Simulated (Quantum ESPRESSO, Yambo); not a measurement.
# CsSnBr3 (Pm-3m): changed settings of a GW run in Yambo, part 2 of 3

What do changed inputs do to GW on CsSnBr3 (Pm-3m)?

Yambo 5.3.0; PBE and many-body steps on it, plane waves. Known limits of the many-body steps: not at the basis limit; no spin-orbit coupling; coarse k mesh.

So far. Step 3 (Pole fitted at another frequency): Against G0W0 in Yambo (4×4×4 mesh, 161 bands, screening to 95.2 eV, Godby-Needs plasmon pole), the gap moves by +0.007 eV. Step 4 (Field direction): Against G0W0 in Yambo (4×4×4 mesh, 161 bands, screening to 95.2 eV, Godby-Needs plasmon pole), the gap moves by −0.0001 eV.

### 5. Scissors in G

Level of this step: G0W0 on PBE, plane waves, norm-conserving pseudopotentials (Yambo).

File gw4.in:

```
HF_and_locXC
gw0
dyson
ppa
em1d
rim_cut
RandQpts= 1000000
RandGvec= 1 RL
EXXRLvcs= 84 Ry
VXCRLvcs= 336 Ry
Chimod= "HARTREE"
% BndsRnXp
 1 | 161 |
%
NGsBlkXp= 7 Ry
% LongDrXp
 1 | 1 | 1 |
%
% GbndRnge
 1 | 161 |
%
DysSolver= "n"
ExtendOut
PPAPntXp= 27.21138 eV
% QPkrange
 10 | 10 | 40 | 43 |
 1 | 1 | 40 | 43 |
%
% GfnQP_E
 1.0 | 1.0 | 1.0 |
%
```

On the command line:

```console
OMP_NUM_THREADS=1 mpirun -n 16 yambo -F gw4.in -J gw4,gw1_W -C gw4 > gw4.log
```

The log of the run:

```text
 Yambo, version 5.3.0

 [02] CORE Variables Setup
 =========================

  [... cell, symmetries and grids as in the set-up ...]

  [02.05] Energies & Occupations
  ==============================

  [X] === General ===
  [X] Electronic Temperature                        :  0.000000  0.000000 [eV K]
  [X] Bosonic    Temperature                        :  0.000000  0.000000 [eV K]
  [X] Finite Temperature mode                       : no
  [X] El. density                                   :  0.42123E+24 [cm-3]
  [X] Fermi Level                                   :  6.282058 [eV]

  [X] === Gaps and Widths ===
  [X] Conduction Band Min                           :  0.384442 [eV]
  [X] Valence Band Max                              :  0.000000 [eV]
  [X] Filled Bands                                  :   41
  [X] Empty Bands                                   :   42  161
  [X] Direct Gap                                    :  0.384442 [eV]
  [X] Direct Gap localized at k                     :  10
  [X] Indirect Gap                                  :  0.384442 [eV]
  [X] Indirect Gap between kpts                     :  10  10
  [X] Last valence band width                       :  3.034000 [eV]
  [X] 1st conduction band width                     :  2.426291 [eV]

 [03] Transferred momenta grid and indexing
 ==========================================

 IBZ Q-points                                      :  10
 BZ  Q-points                                      :   64

 K/Q-points units:
 rlu = crystal or reduced units; cc = cartesian coordinates; iku = interal k-units

 Q [ 1]         [rlu]:  0.000000  0.000000  0.000000
 Q [ 2]         [rlu]:  0.000000  0.000000  0.250000
 Q [ 3]         [rlu]:  0.000000  0.000000 -0.500000
[...]
[G+QP] Indirect Gap between kpts                  :  10  10
  [G+QP] Last valence band width                    :  3.034000 [eV]
  [G+QP] 1st conduction band width                  :  2.426291 [eV]

  [coarse-grid] Minimum Bare Gap        [ev]:  0.384442
  [coarse-grid] Minimum Gap Correction  [ev]:  1.000000

  Eqp @ K [ 1]
  -130.3646  -86.1404  -86.1404  -86.1404  -61.5148  -61.5148  -61.5148  -61.4717
  -61.47174 -61.47174 -61.47168 -61.47168 -61.47168 -61.35128 -61.35128 -61.35128
  -61.35084 -61.35084 -61.35082 -22.38936 -22.33031 -22.33031 -22.30082 -22.30082
[...]
Eqp @ K [ 2]
[...]
Eqp @ K [ 3]
[...]
Eqp @ K [ 8]
[...]
Eqp @ K [ 9]
[...]
[... 9 further rows ...]
   13.73704  13.73704  14.28194  14.28194  14.28194  14.31781  15.04852  15.41542
   15.41542  16.23565  16.23565  16.23565  18.81045  18.81045  18.81045  19.05333

 [06] Dipoles
 ============

  [06.01] Setup: observables and procedures
  =========================================

 [07] Dynamic Dielectric Matrix (PPA)
 ====================================

   Sc/G bands                                       :    1  161
   Sc/G damping                                     :  0.100000 ev
   Sc bands terminator                              : no
   Sx RL components                                 :  17077

   QP @ state[ 1 ] K range                          :  1  1
   QP @ state[ 1 ] b range                          :   40   43
   QP @ state[ 2 ] K range                          :  10  10
   QP @ state[ 2 ] b range                          :   40   43
   GF energies kind                                 : Perdew, Burke & Ernzerhof(X)+Perdew, Burke & Ernzerhof(C)+ user defined corrections @E
   GF WF`s kind                                     : Perdew, Burke & Ernzerhof(X)+Perdew, Burke & Ernzerhof(C)
   Xs energies kind                                 : Perdew, Burke & Ernzerhof(X)+Perdew, Burke & Ernzerhof(C)
   Xs WF`s kind                                     : Perdew, Burke & Ernzerhof(X)+Perdew, Burke & Ernzerhof(C)

 [12] Game Over & Game summary
```

This step gave:

| Property | Result |
| --- | --- |
| G0W0 gap on the points computed | 1.490 eV |
| starting gap on the mesh | 0.3844 eV |
| k of the valence top | -0.5, -0.5, -0.5 |
| k of the conduction bottom | -0.5, -0.5, -0.5 |
| least direct G0W0 gap on the computed points | 1.490 eV |
| Z at the valence top | 0.8038 |
| Z at the conduction bottom | 0.8200 |

The program's own table gives 1.670 eV, which is too large where the input levels are shifted: this version takes Σc at the unshifted level E₀, yet steps from the shifted one. The value above is the Newton step from E₀, E₀ + Z(Σc + Σx − Vxc), rebuilt from the printed columns.

### 6. Damping of G

gw5.in, as its differences from gw4.in of step 5:

```diff
@@ -28,4 +28,2 @@
 %
-% GfnQP_E
- 1.0 | 1.0 | 1.0 |
-%
+GDamping= 0.01 eV
```

On the command line:

```console
OMP_NUM_THREADS=1 mpirun -n 16 yambo -F gw5.in -J gw5,gw1_W -C gw5 > gw5.log
```

The log of the run:

```text
 Yambo, version 5.3.0

 [02] CORE Variables Setup
 =========================

  [... cell, symmetries and grids as in the set-up ...]

  [02.05] Energies & Occupations
  ==============================

  [X] === General ===
  [X] Electronic Temperature                        :  0.000000  0.000000 [eV K]
  [X] Bosonic    Temperature                        :  0.000000  0.000000 [eV K]
  [X] Finite Temperature mode                       : no
  [X] El. density                                   :  0.42123E+24 [cm-3]
[...]
QP @ state[ 1 ] b range                          :   40   43
   QP @ state[ 2 ] K range                          :  10  10
   QP @ state[ 2 ] b range                          :   40   43
   GF energies kind                                 : Perdew, Burke & Ernzerhof(X)+Perdew, Burke & Ernzerhof(C)
   GF WF`s kind                                     : Perdew, Burke & Ernzerhof(X)+Perdew, Burke & Ernzerhof(C)
   Xs energies kind                                 : Perdew, Burke & Ernzerhof(X)+Perdew, Burke & Ernzerhof(C)
   Xs WF`s kind                                     : Perdew, Burke & Ernzerhof(X)+Perdew, Burke & Ernzerhof(C)

 [11] Game Over & Game summary
```

Numbers from this step:

* G0W0 gap on the points computed: 1.396 eV
* starting gap on the mesh: 0.3844 eV
* k of the valence top: -0.5, -0.5, -0.5
* k of the conduction bottom: -0.5, -0.5, -0.5
* least direct G0W0 gap on the computed points: 1.396 eV

Against G0W0 in Yambo (4×4×4 mesh, 161 bands, screening to 95.2 eV, Godby-Needs plasmon pole), the gap moves by −0.0001 eV.

### 7. Exchange cutoff

gw6.in, as its differences from gw5.in of step 6:

```diff
@@ -8,3 +8,3 @@
 RandGvec= 1 RL
-EXXRLvcs= 84 Ry
+EXXRLvcs= 8.5 Ry
 VXCRLvcs= 336 Ry
@@ -28,2 +28 @@
 %
-GDamping= 0.01 eV
```

On the command line:

```console
OMP_NUM_THREADS=1 mpirun -n 16 yambo -F gw6.in -J gw6,gw1_W -C gw6 > gw6.log
```

The log of the run:

```text
 Yambo, version 5.3.0

 [02] CORE Variables Setup
 =========================

  [... cell, symmetries and grids as in the set-up ...]

  [02.05] Energies & Occupations
  ==============================

  [X] === General ===
  [X] Electronic Temperature                        :  0.000000  0.000000 [eV K]
  [X] Bosonic    Temperature                        :  0.000000  0.000000 [eV K]
  [X] Finite Temperature mode                       : no
  [X] El. density                                   :  0.42123E+24 [cm-3]
  [X] Fermi Level                                   :  6.282058 [eV]

  [X] === Gaps and Widths ===
  [X] Conduction Band Min                           :  0.384442 [eV]
  [X] Valence Band Max                              :  0.000000 [eV]
  [X] Filled Bands                                  :   41
  [X] Empty Bands                                   :   42  161
  [X] Direct Gap                                    :  0.384442 [eV]
  [X] Direct Gap localized at k                     :  10
  [X] Indirect Gap                                  :  0.384442 [eV]
  [X] Indirect Gap between kpts                     :  10  10
  [X] Last valence band width                       :  3.034000 [eV]
  [X] 1st conduction band width                     :  2.426291 [eV]

 [03] Transferred momenta grid and indexing
 ==========================================

 IBZ Q-points                                      :  10
 BZ  Q-points                                      :   64

 K/Q-points units:
 rlu = crystal or reduced units; cc = cartesian coordinates; iku = interal k-units

 Q [ 1]         [rlu]:  0.000000  0.000000  0.000000
 Q [ 2]         [rlu]:  0.000000  0.000000  0.250000
 Q [ 3]         [rlu]:  0.000000  0.000000 -0.500000
[...]
Q [ 8]         [rlu]:  0.250000  0.250000 -0.500000
 Q [ 9]         [rlu]:  0.250000 -0.500000 -0.500000
 Q [10]         [rlu]: -0.500000 -0.500000 -0.500000

 [04] Coloumb potential Random Integration (RIM)
 ===============================================

 Summary of Coulomb integrals for non-metallic bands |Q|[au] RIM/Bare

 Q [1] 0.100000E-4 0.984904 * Q [2] 0.143424 1.050352
 Q [4] 0.202833 1.048056 * Q [7] 0.248418 1.034451
 Q [3] 0.286849 1.019613 * Q [5] 0.320706 1.017752
 Q [8] 0.351316 1.015471 * Q [6] 0.405665 1.012155
 Q [9] 0.430273 1.010963 * Q [10] 0.496836 1.008585

 [05] Dipoles
 ============

  [05.01] Setup: observables and procedures
  =========================================

 [06] Dynamic Dielectric Matrix (PPA)
 ====================================

   Sc/G bands                                       :    1  161
   Sc/G damping                                     :  0.100000 ev
   Sc bands terminator                              : no
   Sx RL components                                 :   515

   QP @ state[ 1 ] K range                          :  1  1
   QP @ state[ 1 ] b range                          :   40   43
   QP @ state[ 2 ] K range                          :  10  10
   QP @ state[ 2 ] b range                          :   40   43
   GF energies kind                                 : Perdew, Burke & Ernzerhof(X)+Perdew, Burke & Ernzerhof(C)
   GF WF`s kind                                     : Perdew, Burke & Ernzerhof(X)+Perdew, Burke & Ernzerhof(C)
   Xs energies kind                                 : Perdew, Burke & Ernzerhof(X)+Perdew, Burke & Ernzerhof(C)
   Xs WF`s kind                                     : Perdew, Burke & Ernzerhof(X)+Perdew, Burke & Ernzerhof(C)

 [11] Game Over & Game summary
```

This step gave:

- G0W0 gap on the points computed: 0.8116 eV
- starting gap on the mesh: 0.3844 eV
- k of the valence top: -0.5, -0.5, -0.5
- k of the conduction bottom: -0.5, -0.5, -0.5
- least direct G0W0 gap on the computed points: 0.8116 eV
- Z at the valence top: 0.7999
- Z at the conduction bottom: 0.8077

### 8. A database that isn't there

gw8.in, as its differences from gw6.in of step 7:

```diff
@@ -8,3 +8,3 @@
 RandGvec= 1 RL
-EXXRLvcs= 8.5 Ry
+EXXRLvcs= 84 Ry
 VXCRLvcs= 336 Ry
@@ -28 +28,2 @@
 %
+GfnQPdb= "E < ./none/ndb.QP"
```

On the command line:

```console
OMP_NUM_THREADS=1 mpirun -n 16 yambo -F gw8.in -J gw8,gw1_W -C gw8 > gw8.log
```

The log of the run:

```text
 Yambo, version 5.3.0

 [02] CORE Variables Setup
 =========================

  [... cell, symmetries and grids as in the set-up ...]

  [02.05] Energies & Occupations
  ==============================

  [X] === General ===
  [X] Electronic Temperature                        :  0.000000  0.000000 [eV K]
  [X] Bosonic    Temperature                        :  0.000000  0.000000 [eV K]
  [X] Finite Temperature mode                       : no
  [X] El. density                                   :  0.42123E+24 [cm-3]
  [X] Fermi Level                                   :  6.282058 [eV]

  [X] === Gaps and Widths ===
  [X] Conduction Band Min                           :  0.384442 [eV]
  [X] Valence Band Max                              :  0.000000 [eV]
  [X] Filled Bands                                  :   41
  [X] Empty Bands                                   :   42  161
  [X] Direct Gap                                    :  0.384442 [eV]
  [X] Direct Gap localized at k                     :  10
  [X] Indirect Gap                                  :  0.384442 [eV]
  [X] Indirect Gap between kpts                     :  10  10
  [X] Last valence band width                       :  3.034000 [eV]
  [X] 1st conduction band width                     :  2.426291 [eV]

 [03] Transferred momenta grid and indexing
 ==========================================

 IBZ Q-points                                      :  10
 BZ  Q-points                                      :   64

 K/Q-points units:
 rlu = crystal or reduced units; cc = cartesian coordinates; iku = interal k-units

 Q [ 1]         [rlu]:  0.000000  0.000000  0.000000
 Q [ 2]         [rlu]:  0.000000  0.000000  0.250000
 Q [ 3]         [rlu]:  0.000000  0.000000 -0.500000
[...]
Q [ 8]         [rlu]:  0.250000  0.250000 -0.500000
 Q [ 9]         [rlu]:  0.250000 -0.500000 -0.500000
 Q [10]         [rlu]: -0.500000 -0.500000 -0.500000

 [04] Coloumb potential Random Integration (RIM)
 ===============================================

 Summary of Coulomb integrals for non-metallic bands |Q|[au] RIM/Bare

 Q [1] 0.100000E-4 0.984904 * Q [2] 0.143424 1.050352
 Q [4] 0.202833 1.048056 * Q [7] 0.248418 1.034451
 Q [3] 0.286849 1.019613 * Q [5] 0.320706 1.017752
 Q [8] 0.351316 1.015471 * Q [6] 0.405665 1.012155
 Q [9] 0.430273 1.010963 * Q [10] 0.496836 1.008585

 [05] External/Internal QP corrections
 =====================================

 [06] Dipoles
 ============

  [06.01] Setup: observables and procedures
  =========================================

 [07] Dynamic Dielectric Matrix (PPA)
 ====================================

   Sc/G bands                                       :    1  161
   Sc/G damping                                     :  0.100000 ev
   Sc bands terminator                              : no
   Sx RL components                                 :  17077

   QP @ state[ 1 ] K range                          :  1  1
   QP @ state[ 1 ] b range                          :   40   43
   QP @ state[ 2 ] K range                          :  10  10
   QP @ state[ 2 ] b range                          :   40   43
   GF energies kind                                 : Perdew, Burke & Ernzerhof(X)+Perdew, Burke & Ernzerhof(C)
   GF WF`s kind                                     : Perdew, Burke & Ernzerhof(X)+Perdew, Burke & Ernzerhof(C)
   Xs energies kind                                 : Perdew, Burke & Ernzerhof(X)+Perdew, Burke & Ernzerhof(C)
   Xs WF`s kind                                     : Perdew, Burke & Ernzerhof(X)+Perdew, Burke & Ernzerhof(C)

 [12] Game Over & Game summary
```

The run ended normally, though the input holds a fault or crude settings.

The fault put into this input: a database that isn't there. It printed a gap of 1.40 eV, the value of the sound run: the program fell back on what its files hold, so an unchanged gap is no proof of convergence.

(Continued in part 3 of 3.)

[Paths, hosts, dates, memory and timing lines, banners, echoed tables and standing remarks are left out of the program output.]

[Logs are printed without paths, hosts, clocks, repeated set-up lines and the standing remarks that a program may print on its own settings, such as how far it seeks lower states.]

[Runs of the session that timed out or met a known fault of the program may be left out.]

[Hosts, paths, dates, database ids (printed as entryN), source tags and the programs' standing remarks are cut or masked in the printed files.]

[This study's Quantum ESPRESSO runs used version 7.5.]
